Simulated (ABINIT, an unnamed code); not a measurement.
Two runs on InSe (R3m).

```xyz
4
Lattice="2.0000 1.1547 8.3167 -2.0000 1.1547 8.3167 0.0000 -2.3094 8.3167" Properties=species:S:1:pos:R:3 pbc="T T T"
In    0.0000    0.0000    0.0000
In    0.0000    0.0000    2.7994
Se    0.0000    0.0000   15.3567
Se    0.0000    0.0000   20.7085
```

The cell and positions come from the Crystallography Open Database and are kept as given unless a step says otherwise.

The first (ABINIT, G0W0 on LDA, norm-conserving files, 4×4×4 mesh, 151 bands, screening to 114.3 eV, Godby-Needs plasmon pole) moved the gap on the mesh from 0.18 eV to 0.79 eV.

Question: What gap does the second give (ABINIT, G0W0 on LDA, norm-conserving files, 4×4×4 mesh, 151 bands, screening to 114.3 eV, Hybertsen-Louie plasmon pole)?

0.76 eV, that is −0.03 eV from the first. These two treatments agree here; that need not hold for other pole counts or grids.

In the G0W0 run levels were corrected at 2 k points alone, so a gap called «on the mesh» is the least over those, and an edge elsewhere would be missed.

On this mesh the RPA ε∞ passes 90, more than nearly any semiconductor shows; a coarse mesh does this where one point with a narrow direct gap carries much weight. The screening is then too strong, and the G0W0 gap should not be taken as the material's.

Wall times in the study that this comes from, which may hold more runs than are used here (ABINIT, LDA, InSe, 4 atoms, cutoff 48 Ha), on shared hosts:

| run | k-mesh | bands | screening cutoff | frequencies | hardware | wall time |
| --- | --- | --- | --- | --- | --- | --- |
| SCF | 6×6×6 | – | – | – | 16 MPI ranks of Arm Neoverse V2 | 3.6 min |
| states at fixed density | 4×4×4 | 336 | – | – | 13 MPI ranks of Arm Neoverse V2 | 5.9 min |
| screening | 4×4×4 | 151 | 4.2 Ha | plasmon pole | 16 MPI ranks of Arm Neoverse V2 | 26 min |
| G0W0 self-energy | 4×4×4 | 151 | 4.2 Ha | plasmon pole | 16 MPI ranks of Arm Neoverse V2 | 37 s |
| G0W0 self-energy | 4×4×4 | 151 | 4.2 Ha | plasmon pole | 16 MPI ranks of Arm Neoverse V1 | 41 s |

Each time is that of one step. Some steps read the files of earlier runs, which need not all be listed here.

[Paths, hosts, dates, memory and timing lines, banners, echoed tables and standing remarks are left out of the program output.]

[Logs are printed without paths, hosts, clocks, repeated set-up lines and the standing remarks that a program may print on its own settings, such as how far it seeks lower states.]

[Runs of the session that timed out or met a known fault of the program may be left out.]

[Hosts, paths, dates, database ids (printed as entryN), source tags and the programs' standing remarks are cut or masked in the printed files.]

[G0W0 gaps are taken among the corrected bands and points alone; a level outside them can change the order at an edge.]

[Where the unnamed code stands beside ABINIT at settings called matched, ABINIT's density can come from a denser mesh and the files from another edition; pairs whose starting gaps differed by over 0.03 eV were left out, so agreement reads better than it is.]
